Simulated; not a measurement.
# What other settings do to the phonons of C3N4 (P-43m), part 2 of 2

Wanted: the effect of changed and faulty phonon settings on C3N4 (P-43m).

DFT PBEsol, scalar-relativistic, plane waves, PAW.

So far, lowest optical zone-centre mode (cm⁻¹): step 2 (modes at Γ) 715.

## (3) Test: a typed displacement of 0.3 Å

The change under test: a typed displacement of 0.3 Å. A short step drowns in force noise and a long one picks up anharmonic terms. Against the base run the input also has finite displacements, to which this key belongs, in place of linear response, in the unit cell, no field response, no Raman tensors and a cap on SCF iterations.

File input.yaml:

```yaml
crystal:
  lattice:
    - [3.430009653, 0.0, 0.0]
    - [0.0, 3.430009653, 0.0]
    - [0.0, 0.0, 3.430009653]
  atoms:
    - { symbol: C, position: [0.0, 0.0, 0.5] }
    - { symbol: C, position: [0.5, 0.0, 0.0] }
    - { symbol: C, position: [0.0, 0.5, 0.0] }
    - { symbol: "N", position: [0.2460314177, 0.2460314177, 0.7539685823] }
    - { symbol: "N", position: [0.7539685823, 0.7539685823, 0.7539685823] }
    - { symbol: "N", position: [0.2460314177, 0.7539685823, 0.2460314177] }
    - { symbol: "N", position: [0.7539685823, 0.2460314177, 0.2460314177] }
kpoints:
  mp_grid: { grid: [8, 8, 8] }
hamiltonian:
  xc: pbesol
scf:
  occupations: { method: fixed }
  max_iter: 80
output:
  eigenvalues: true
phonons:
  method: fd
  supercell: [1, 1, 1]
  amplitude: 0.3
```

The run is started by

```bash
$ dft run input.yaml --threads 4 --pin off --max-ram 7168MiB --backend cpu --events-out ev --progress --plain --runs-dir out
```

Numbers of over 12 decimals in the logs are rounded to 6 here.

Log:

```text
[...]
Crystal: 7 atoms, lattice volume = 40.354 Å³
Basis set: ecut = 420 eV, 751 PW (Γ), exchange–correlation on 48×48×48 points (8 copies of the dense FFT grid, shifted against one another)
Bands: 23, of which v1, the nominal top of the filled ones, is band 16 counted from 1 (15 counted from 0)
Symmetry: 24 space group operations
k-points: 35 of 512 (time reversal used)
[...]
SCF iter   1: F=—  HF=-2250.579594 eV  |F-HF|=—  |Δ(HF+E_count)|=         —  Δρ=1.12e-2  dr2=4.00e-2  ethr=1.77e-3  ⟨swp⟩=5.2  Hψ=3408  notcnv=0  defer=154
[...]
SCF iter   7: F=-2250.568330 eV  HF=-2250.568330 eV  |F-HF|=1.47e-10  |Δ(HF+E_count)|=   1.35e-8  Δρ=1.22e-6  dr2=3.92e-10  ethr=3.13e-12  ⟨swp⟩=10.8  Hψ=4004  notcnv=0
SCF 1 converged in 7 iterations: F = -2250.568330 eV  dr2 = 3.92e-10
[...]
WARN: the harmonic batch is taken at displacements of 0.15 Å and a dr2 threshold of 1.0e-9 eV from here on, in place of the typed 0.3 Å and 1.0e-9 eV, a step that its levels, its solves or its constants may not bear out (scf.occupations.method, Limitations)
SCF iter   1: F=—  HF=-2250.579594 eV  |F-HF|=—  |Δ(HF+E_count)|=         —  Δρ=1.12e-2  dr2=4.00e-2  ethr=1.77e-3  ⟨swp⟩=5.2  Hψ=3408  notcnv=0  defer=154
[...]
SCF iter   7: F=-2250.568330 eV  HF=-2250.568330 eV  |F-HF|=1.47e-10  |Δ(HF+E_count)|=   1.35e-8  Δρ=1.22e-6  dr2=3.92e-10  ethr=3.13e-12  ⟨swp⟩=10.8  Hψ=4004  notcnv=0
SCF 2 converged in 7 iterations: F = -2250.568330 eV  dr2 = 3.92e-10
Symmetry: 4 space group operations
k-points: 105 of 512 (time reversal used)
[...]
iter 1 solved again at ethr=2.60e-4 eV; its pass at ethr=3.10e-3 eV (dr2=8.31e-2 eV) is discarded
[...]
SCF iter   9: F=-2250.100481 eV  HF=-2250.100481 eV  |F-HF|=3.18e-12  |Δ(HF+E_count)|=  5.42e-10  Δρ=2.73e-7  dr2=1.57e-11  ethr=1.00e-12  ⟨swp⟩=5.0  Hψ=8786  notcnv=0
SCF 3 converged in 9 iterations: F = -2250.100481 eV  dr2 = 1.57e-11
[...]
Symmetry: 2 space group operations
k-points: 150 of 512 (time reversal used)
[...]
SCF iter   9: F=-2250.148949 eV  HF=-2250.148949 eV  |F-HF|=8.19e-12  |Δ(HF+E_count)|=  3.82e-10  Δρ=5.05e-7  dr2=6.59e-11  ethr=1.00e-12  ⟨swp⟩=4.0  Hψ=14906  notcnv=0
SCF 4 converged in 9 iterations: F = -2250.148949 eV  dr2 = 6.59e-11
[...]
SCF iter   9: F=-2250.199090 eV  HF=-2250.199090 eV  |F-HF|=4.09e-12  |Δ(HF+E_count)|=  3.96e-10  Δρ=3.34e-7  dr2=2.75e-11  ethr=1.00e-12  ⟨swp⟩=5.0  Hψ=12616  notcnv=0
SCF 5 converged in 9 iterations: F = -2250.199090 eV  dr2 = 2.75e-11
[...]
SCF iter   9: F=-2250.172715 eV  HF=-2250.172715 eV  |F-HF|=7.73e-12  |Δ(HF+E_count)|=  4.77e-10  Δρ=2.96e-7  dr2=2.22e-11  ethr=1.00e-12  ⟨swp⟩=5.0  Hψ=12597  notcnv=0
SCF 6 converged in 9 iterations: F = -2250.172715 eV  dr2 = 2.22e-11
the harmonic batch is solved at displacements of 0.075 Å and a dr2 threshold of 1.0e-9 eV too, to whose constants those of 0.15 Å and 1.0e-9 eV are held (scf.occupations.method, Limitations)
SCF iter   1: F=—  HF=-2250.579594 eV  |F-HF|=—  |Δ(HF+E_count)|=         —  Δρ=1.12e-2  dr2=4.00e-2  ethr=1.77e-3  ⟨swp⟩=5.2  Hψ=3408  notcnv=0  defer=154
[...]
SCF 7 converged in 7 iterations: F = -2250.568330 eV  dr2 = 3.92e-10
[...]
SCF iter   9: F=-2250.450044 eV  HF=-2250.450044 eV  |F-HF|=4.55e-13  |Δ(HF+E_count)|=  5.14e-11  Δρ=1.34e-7  dr2=3.68e-12  ethr=1.00e-12  ⟨swp⟩=4.3  Hψ=7689  notcnv=0
SCF 8 converged in 9 iterations: F = -2250.450044 eV  dr2 = 3.68e-12
[...]
SCF iter   9: F=-2250.464018 eV  HF=-2250.464018 eV  |F-HF|=4.09e-12  |Δ(HF+E_count)|=  7.09e-11  Δρ=2.03e-7  dr2=9.54e-12  ethr=1.00e-12  ⟨swp⟩=3.0  Hψ=13862  notcnv=0
SCF 9 converged in 9 iterations: F = -2250.464018 eV  dr2 = 9.54e-12
[...]
SCF iter   9: F=-2250.473709 eV  HF=-2250.473709 eV  |F-HF|=1.36e-12  |Δ(HF+E_count)|=  9.14e-11  Δρ=1.56e-7  dr2=5.34e-12  ethr=1.00e-12  ⟨swp⟩=4.1  Hψ=11241  notcnv=0
SCF 10 converged in 9 iterations: F = -2250.473709 eV  dr2 = 5.34e-12
[...]
SCF iter   9: F=-2250.470328 eV  HF=-2250.470328 eV  |F-HF|=4.55e-13  |Δ(HF+E_count)|=  1.16e-10  Δρ=1.51e-7  dr2=5.83e-12  ethr=1.00e-12  ⟨swp⟩=4.6  Hψ=11402  notcnv=0
SCF 11 converged in 9 iterations: F = -2250.470328 eV  dr2 = 5.83e-12
the harmonic batch is taken at displacements of 0.075 Å and a dr2 threshold of 1.0e-9 eV from here on, in place of 0.15 Å and 1.0e-9 eV, a step that its levels, its solves or its constants may not bear out (scf.occupations.method, Limitations); of what is allowed (1 % of a squared frequency or a pattern's product, and what the solves leave) the two part by 3.86
[...]
SCF iter   1: F=—  HF=-2250.579594 eV  |F-HF|=—  |Δ(HF+E_count)|=         —  Δρ=1.12e-2  dr2=4.00e-2  ethr=1.77e-3  ⟨swp⟩=5.2  Hψ=3408  notcnv=0  defer=154
[...]
SCF iter   7: F=-2250.568330 eV  HF=-2250.568330 eV  |F-HF|=1.47e-10  |Δ(HF+E_count)|=   1.35e-8  Δρ=1.22e-6  dr2=3.92e-10  ethr=3.13e-12  ⟨swp⟩=10.8  Hψ=4004  notcnv=0
SCF 12 converged in 7 iterations: F = -2250.568330 eV  dr2 = 3.92e-10
[...]
SCF iter   8: F=-2250.538678 eV  HF=-2250.538678 eV  |F-HF|=9.09e-13  |Δ(HF+E_count)|=  3.17e-10  Δρ=3.03e-7  dr2=2.28e-11  ethr=1.00e-12  ⟨swp⟩=5.0  Hψ=8650  notcnv=0
SCF 13 converged in 8 iterations: F = -2250.538678 eV  dr2 = 2.28e-11
[...]
SCF iter   9: F=-2250.542285 eV  HF=-2250.542285 eV  |F-HF|=4.55e-13  |Δ(HF+E_count)|=  2.41e-11  Δρ=1.62e-7  dr2=5.11e-12  ethr=1.00e-12  ⟨swp⟩=4.6  Hψ=11133  notcnv=0
SCF 14 converged in 9 iterations: F = -2250.542285 eV  dr2 = 5.11e-12
[...]
SCF iter   8: F=-2250.544415 eV  HF=-2250.544415 eV  |F-HF|=9.09e-12  |Δ(HF+E_count)|=  3.82e-10  Δρ=4.30e-7  dr2=4.64e-11  ethr=1.00e-12  ⟨swp⟩=3.3  Hψ=14025  notcnv=0
SCF 15 converged in 8 iterations: F = -2250.544415 eV  dr2 = 4.64e-11
[...]
SCF iter   8: F=-2250.544003 eV  HF=-2250.544003 eV  |F-HF|=5.46e-12  |Δ(HF+E_count)|=  2.62e-10  Δρ=4.21e-7  dr2=4.92e-11  ethr=1.00e-12  ⟨swp⟩=3.0  Hψ=13988  notcnv=0
SCF 16 converged in 8 iterations: F = -2250.544003 eV  dr2 = 4.92e-11
[...]
SCF converged after 7 iterations
Free energy (F): -2250.568330 eV
[...]
Internal energy: -2250.568330 eV  (E = F + TS)
E sigma→0 (E₀):  -2250.568330 eV
Fermi energy:    13.353230 eV
[...]
--- Forces (eV/Å), atoms counted from 1 ---
  atom   1  C      0.00000000    -0.00000000    -0.00000000
  atom   2  C     -0.00000000    -0.00000000     0.00000000
  atom   3  C      0.00000000     0.00000000    -0.00000000
  atom   4  N     -0.00025143    -0.00025143     0.00025143
  atom   5  N      0.00025143     0.00025143     0.00025143
  atom   6  N     -0.00025143     0.00025143    -0.00025143
  atom   7  N      0.00025143    -0.00025143    -0.00025143
  max |Σ_I F_I| component: 6.94e-17 eV/Å
--- Band table (eV; the first three rows and the last of 35) ---
  k-point 0: bands = [... 12 lower, 6.8140, 13.3532, 13.3532, 13.3532, 15.7912, 15.7912, 15.7912, 18.6604, ... 3 higher]
  k-point 1: bands = [... 12 lower, 6.6495, 12.9987, 13.1387, 13.1387, 15.8514, 16.3704, 16.3704, 18.8690, ... 3 higher]
  k-point 2: bands = [... 12 lower, 6.6536, 12.0589, 12.6190, 12.6190, 16.0568, 17.9088, 17.9088, 19.1827, ... 3 higher]
  k-point 34: bands = [... 12 lower, 7.6512, 13.0993, 13.0993, 13.0993, 19.3628, 19.3628, 19.3628, 19.9701, ... 3 higher]
--- Phonons: 4 displaced members + reference (amplitude 0.0375 Å, Σ member SCF iterations 33) ---
  symmetry images taken by strict's conditions (phonons.symmetry_images: auto; settled by no image being taken that strict refuses)
  ASR residual: 5.526e-2 → 0.000e0 eV/Å²; symmetrization residual: 1.402e-2 eV/Å²
  largest component of a force at the reference: 2.5e-4 eV/Å
  ASR residual per site (eV/Å²): 5.53e-2 5.53e-2 5.53e-2 2.09e-2 2.09e-2 2.09e-2 2.09e-2
[...]
density of states and harmonic sums: on the 18×18×18 q-mesh, interpolated from the force constants of a 1×1×1 supercell (no non-analytic term)
  largest difference from the sums on the solved wave vectors: F 2.09e-1 eV, S 4.68e-4 and C_V 2.57e-4 eV/K
  zero-point energy: 1.077918 eV/cell   skipped modes (ω ≤ 0): 3   left out of the sums: 2.45e-5 of the cell's modes: C_V's classical limit lies that fraction below 3 k_B per atom; for a crystal, a wire or a layer, F and S can be off by more, and a phonons.interpolated_qmesh denser along its periods is the remedy for the sampling
```

The job ended after 3 min (4 threads of Arm Neoverse N1, shared host; peak memory 0.45 GiB).

Numbers from this step:

* sum-rule residual before enforcement: 0.05526 eV/Å²
* lowest optical zone-centre mode: 713.9 cm⁻¹

Without the LO-TO term. Patterns of degenerate modes are one choice out of their space. The modes at Γ (shares of kinetic energy by element, %):

| mode | frequency (cm⁻¹) | symmetry | C % | N % |
| --- | --- | --- | --- | --- |
| 1 | 0.0 | acoustic | 39 | 61 |
| 2 | 0.0 | acoustic | 39 | 61 |
| 3 | 0.0 | acoustic | 39 | 61 |
| 4 | 713.9 | T2 | 8 | 92 |
| 5 | 713.9 | T2 | 8 | 92 |
| 6 | 713.9 | T2 | 8 | 92 |
| 7 | 716.7 | T1 | 41 | 59 |
| 8 | 716.7 | T1 | 41 | 59 |
| 9 | 716.7 | T1 | 41 | 59 |
| 10 | 809.0 | T1 | 59 | 41 |
| 11 | 809.0 | T1 | 59 | 41 |
| 12 | 809.0 | T1 | 59 | 41 |
| 13 | 958.7 | A1 | 0 | 100 |
| 14 | 1011.1 | T2 | 66 | 34 |
| 15 | 1011.1 | T2 | 66 | 34 |
| 16 | 1011.1 | T2 | 66 | 34 |
| 17 | 1073.3 | E | 0 | 100 |
| 18 | 1073.3 | E | 0 | 100 |
| 19 | 1232.8 | T2 | 87 | 13 |
| 20 | 1232.8 | T2 | 87 | 13 |
| 21 | 1232.8 | T2 | 87 | 13 |

With finite displacements and a typed displacement of 0.3 Å in place of linear response, the modes at Γ move by up to 1.1 cm⁻¹. The program judged the typed step too long and went on with 0.0375 Å, as its log says.

## (4) Test: listed wavevectors

The change under test: listed wavevectors. Wavevectors can be solved one by one, with no interpolation. Against the base run the input also has no field response and no Raman tensors.

input.yaml: that of step 3 with these lines changed.

```diff
@@ -19,3 +19,2 @@
   occupations: { method: fixed }
-  max_iter: 80
 output:
@@ -23,4 +22,3 @@
 phonons:
-  method: fd
-  supercell: [1, 1, 1]
-  amplitude: 0.3
+  method: dfpt
+  qpoints: [[0.5, 0, 0], [0.5, 0.5, 0], [0.25, 0, 0]]
```

Log:

```text
[...]
Crystal: 7 atoms, lattice volume = 40.354 Å³
Basis set: ecut = 420 eV, 751 PW (Γ), exchange–correlation on 48×48×48 points (8 copies of the dense FFT grid, shifted against one another)
Bands: 23, of which v1, the nominal top of the filled ones, is band 16 counted from 1 (15 counted from 0)
Symmetry: 24 space group operations
k-points: 35 of 512 (time reversal used)
[...]
SCF iter   1: F=—  HF=-2250.579720 eV  |F-HF|=—  |Δ(HF+E_count)|=         —  Δρ=1.12e-2  dr2=4.00e-2  ethr=1.77e-3  ⟨swp⟩=5.2  Hψ=3408  notcnv=0  defer=154
[...]
SCF iter   8: F=-2250.568330 eV  HF=-2250.568330 eV  |F-HF|=5.46e-12  |Δ(HF+E_count)|=  2.23e-10  Δρ=1.99e-7  dr2=9.45e-12  ethr=1.00e-12  ⟨swp⟩=10.6  Hψ=5106  notcnv=0
SCF 1 converged in 8 iterations: F = -2250.568330 eV  dr2 = 9.45e-12
[...]
NSCF: frozen V_eff on 35 k-points
[...]
DFPT response loops at q = (0, 0, 0) (fractional): preconditioner auto → none (the input reference at scf.mixing.eps_inf says where Resta's filter doesn't serve); β = 0.50; Broyden in place of MSR1
[...]
SCF converged after 8 iterations
Free energy (F): -2250.568330 eV
[...]
Internal energy: -2250.568330 eV  (E = F + TS)
E sigma→0 (E₀):  -2250.568330 eV
Fermi energy:    13.353232 eV
[...]
--- Band table (eV; the first three rows and the last of 35) ---
  k-point 0: bands = [... 12 lower, 6.8140, 13.3532, 13.3532, 13.3532, 15.7912, 15.7912, 15.7912, 18.6604, ... 3 higher]
  k-point 1: bands = [... 12 lower, 6.6495, 12.9987, 13.1387, 13.1387, 15.8514, 16.3704, 16.3704, 18.8690, ... 3 higher]
  k-point 2: bands = [... 12 lower, 6.6536, 12.0589, 12.6190, 12.6190, 16.0568, 17.9088, 17.9088, 19.1827, ... 3 higher]
  k-point 34: bands = [... 12 lower, 7.6512, 13.0993, 13.0993, 13.0993, 19.3628, 19.3628, 19.3628, 19.9701, ... 3 higher]
--- Phonons (Γ-DFPT): 3 representative perturbations + reference (Σ response iterations 9) ---
  ASR residual: 1.057e-5 → 0.000e0 eV/Å²; symmetrization residual: 5.335e-7 eV/Å²
  ASR residual per site (eV/Å²): 1.06e-5 1.06e-5 1.06e-5 9.31e-6 9.31e-6 9.31e-6 9.31e-6
[...]
non-analytic LO–TO correction: not included (Born effective charges unavailable; polar crystals: no LO–TO splitting at Γ)
--- Phonons (arbitrary-q DFPT): 3 explicit q-points ---
  q = [0.5, 0, 0] (7 solved perturbations in 985 linear systems a pass and spin channel, the states on 260 of 512 k-point pairs; hermiticity 1.29e-5, symmetrization 2.32e-6): 401.31 401.31 553.74 553.74 567.84 757.56 757.56 787.80 790.06 805.89 938.73 945.27 956.91 962.02 962.02 1038.46 1038.46 1059.82 1059.82 1181.25 1310.84
[...]
sum rule: each row above includes the acoustic sum rule's correction from the zone centre's row sums; it moved no ω² by more than (0.72 cm⁻¹)²
```

Run time: 9 min. Hardware: 4 threads; peak memory 1.4 GiB; 13 min of CPU time.

Numbers from this step:

```yaml
sum_rule_residual_before_enforcement: 1.06e-5 eV/Å²
lowest_optical_zone_centre_mode: 714.7 cm⁻¹
```

Frequencies (cm⁻¹) solved at each listed wavevector; negative means imaginary. Points related by symmetry give equal rows. Frequencies by wavevector, by row:

| q in reciprocal lattice units | mode 1 | mode 2 | mode 3 | mode 4 | mode 19 | mode 20 | mode 21 |
| --- | --- | --- | --- | --- | --- | --- | --- |
| 0.5 0 0 | 401.3 | 401.3 | 553.7 | 553.7 | 1060 | 1181 | 1311 |
| 0.5 0.5 0 | 388.6 | 554.5 | 554.5 | 631.8 | 1136 | 1159 | 1197 |
| 0.25 0 0 | 253.1 | 253.1 | 347.1 | 635.9 | 1168 | 1168 | 1298 |

Without the LO-TO term. Patterns of degenerate modes are one choice out of their space. The modes at Γ (shares of kinetic energy by element, %):

| mode | frequency (cm⁻¹) | symmetry | C % | N % |
| --- | --- | --- | --- | --- |
| 1 | 0.0 | acoustic | 39 | 61 |
| 2 | 0.0 | acoustic | 39 | 61 |
| 3 | 0.0 | acoustic | 39 | 61 |
| 4 | 714.7 | T2 | 8 | 92 |
| 5 | 714.7 | T2 | 8 | 92 |
| 6 | 714.7 | T2 | 8 | 92 |
| 7 | 717.8 | T1 | 41 | 59 |
| 8 | 717.8 | T1 | 41 | 59 |
| 9 | 717.8 | T1 | 41 | 59 |
| 10 | 808.5 | T1 | 59 | 41 |
| 11 | 808.5 | T1 | 59 | 41 |
| 12 | 808.5 | T1 | 59 | 41 |
| 13 | 959.2 | A1 | 0 | 100 |
| 14 | 1011.6 | T2 | 66 | 34 |
| 15 | 1011.6 | T2 | 66 | 34 |
| 16 | 1011.6 | T2 | 66 | 34 |
| 17 | 1073.4 | E | 0 | 100 |
| 18 | 1073.4 | E | 0 | 100 |
| 19 | 1232.9 | T2 | 87 | 13 |
| 20 | 1232.9 | T2 | 87 | 13 |
| 21 | 1232.9 | T2 | 87 | 13 |

Solved one by one, the lowest modes are 401.3 cm⁻¹ at q = (0.5, 0, 0), 388.6 cm⁻¹ at q = (0.5, 0.5, 0) and 253.1 cm⁻¹ at q = (0.25, 0, 0).

## (5) What came out

```json
{
  "highest optical mode at the zone centre (no LO-TO term), base": "1233 cm⁻¹",
  "lowest optical zone-centre mode, base": "715 cm⁻¹",
  "highest optical mode at the zone centre (no LO-TO term), a typed displacement of 0.3 Å": "1233 cm⁻¹",
  "lowest optical zone-centre mode, a typed displacement of 0.3 Å": "714 cm⁻¹",
  "highest optical mode at the zone centre (no LO-TO term), listed wavevectors": "1233 cm⁻¹",
  "lowest optical zone-centre mode, listed wavevectors": "715 cm⁻¹"
}
```

With finite displacements and a typed displacement of 0.3 Å in place of linear response, the modes at Γ move by up to 1.1 cm⁻¹. The program judged the typed step too long and went on with 0.0375 Å, as its log says. Solved one by one, the lowest modes are 401.3 cm⁻¹ at q = (0.5, 0, 0), 388.6 cm⁻¹ at q = (0.5, 0.5, 0) and 253.1 cm⁻¹ at q = (0.25, 0, 0). These are harmonic frequencies at zero temperature: anharmonic shifts, linewidths and thermal expansion are left out.

[Logs are printed without paths, hosts, clocks, repeated set-up lines and the standing remarks that a program may print on its own settings, such as how far it seeks lower states.]

[Hosts, paths, dates, database ids (printed as entryN), source tags and the programs' standing remarks are cut or masked in the printed files.]
